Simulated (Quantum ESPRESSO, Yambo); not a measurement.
A series of runs on Si3N4 (Fd-3m).

```
Si N
1.0
     0.00000    3.89372    3.89372
     3.89372    0.00000    3.89372
     3.89372    3.89372    0.00000
Si N
6 8
Direct
  0.12500 0.12500 0.62500
  0.12500 0.62500 0.12500
  0.62500 0.12500 0.12500
  0.12500 0.12500 0.12500
  0.75000 0.75000 0.75000
  0.50000 0.50000 0.50000
  0.36756 0.36756 0.36756
  0.35269 0.88244 0.88244
  0.88244 0.88244 0.35269
  0.88244 0.35269 0.88244
  0.36756 0.36756 0.89731
  0.36756 0.89731 0.36756
  0.88244 0.88244 0.88244
  0.89731 0.36756 0.36756
```

The cell and positions are those that the Materials Project relaxed with its own functionals (PBE, PBE+U or r2SCAN), kept fixed. This is not the form that Si3N4 usually takes at ambient conditions.

G0W0 on PBE (4×4×4 mesh, Godby-Needs plasmon pole) with the bands raised and the other setting held. Program: Yambo 5.3.0.

```csv
run,1000 / bands,G0W0 gap (eV)
"384 bands, screening to 95.2 eV",2.604,4.353
"284 bands, screening to 95.2 eV",3.521,4.337
"195 bands, screening to 95.2 eV",5.128,4.311
"76 bands, screening to 95.2 eV",13.16,4.505
"52 bands, screening to 95.2 eV",19.23,4.957
```

Question: Fit the values against 1000 / bands by a straight line and predict the withheld run, 121 bands, screening to 95.2 eV (1000 / bands = 8.264). How good is the prediction?

Least squares: the means are x = 8.728 and y = 4.493 eV; Σ(x − x̄)(y − ȳ) = 7.249 and Σ(x − x̄)² = 207.5, so the slope is 0.03493.

G0W0: 4.188 +0.0349 x eV, with an r.m.s. residual of 0.088 eV. It predicts 4.476 eV; the run gave 4.324 eV, a miss of −0.152 eV, 24 % of the range of the series. The form is too simple for this series: the cheapest rung is not yet where the law holds.

With all rows in place the slope between neighbours lies between -0.01726 and +0.07442, so the series is no line and its intercept is not to be trusted.

Bands and cutoff are coupled, so one setting never gives the basis limit.

Limits: not at the basis limit.

Wall times in the study that this comes from, which may hold more runs than are used here (PBE, Si3N4, 14 atoms, cutoff 72 Ry), on shared hosts:

| program | run | k-mesh | bands | screening cutoff | frequencies | hardware | runs | wall time |
| --- | --- | --- | --- | --- | --- | --- | --- | --- |
| Quantum ESPRESSO's pw.x | SCF | 4×4×4 | – | – | – | 8 MPI ranks of Arm Neoverse V2 | 1 | 11 s |
| Quantum ESPRESSO's pw.x | bands at fixed density | – | – | – | – | 8 MPI ranks of Arm Neoverse V2 | 1 | 17 s |
| Quantum ESPRESSO's pw.x | states at fixed density | 2×2×2 to 6×6×6 | 121 to 384 | – | – | 8 MPI ranks of Arm Neoverse V2 | 3 | 5.5 to 55 s each |

Each time is that of one step. Some steps read the files of earlier runs, which need not all be listed here.

[Paths, hosts, dates, memory and timing lines, banners, echoed tables and standing remarks are left out of the program output.]

[Logs are printed without paths, hosts, clocks, repeated set-up lines and the standing remarks that a program may print on its own settings, such as how far it seeks lower states.]

[Runs of the session that timed out or met a known fault of the program may be left out.]

[Hosts, paths, dates, database ids (printed as entryN), source tags and the programs' standing remarks are cut or masked in the printed files.]

[This study's Quantum ESPRESSO runs used version 7.5.]
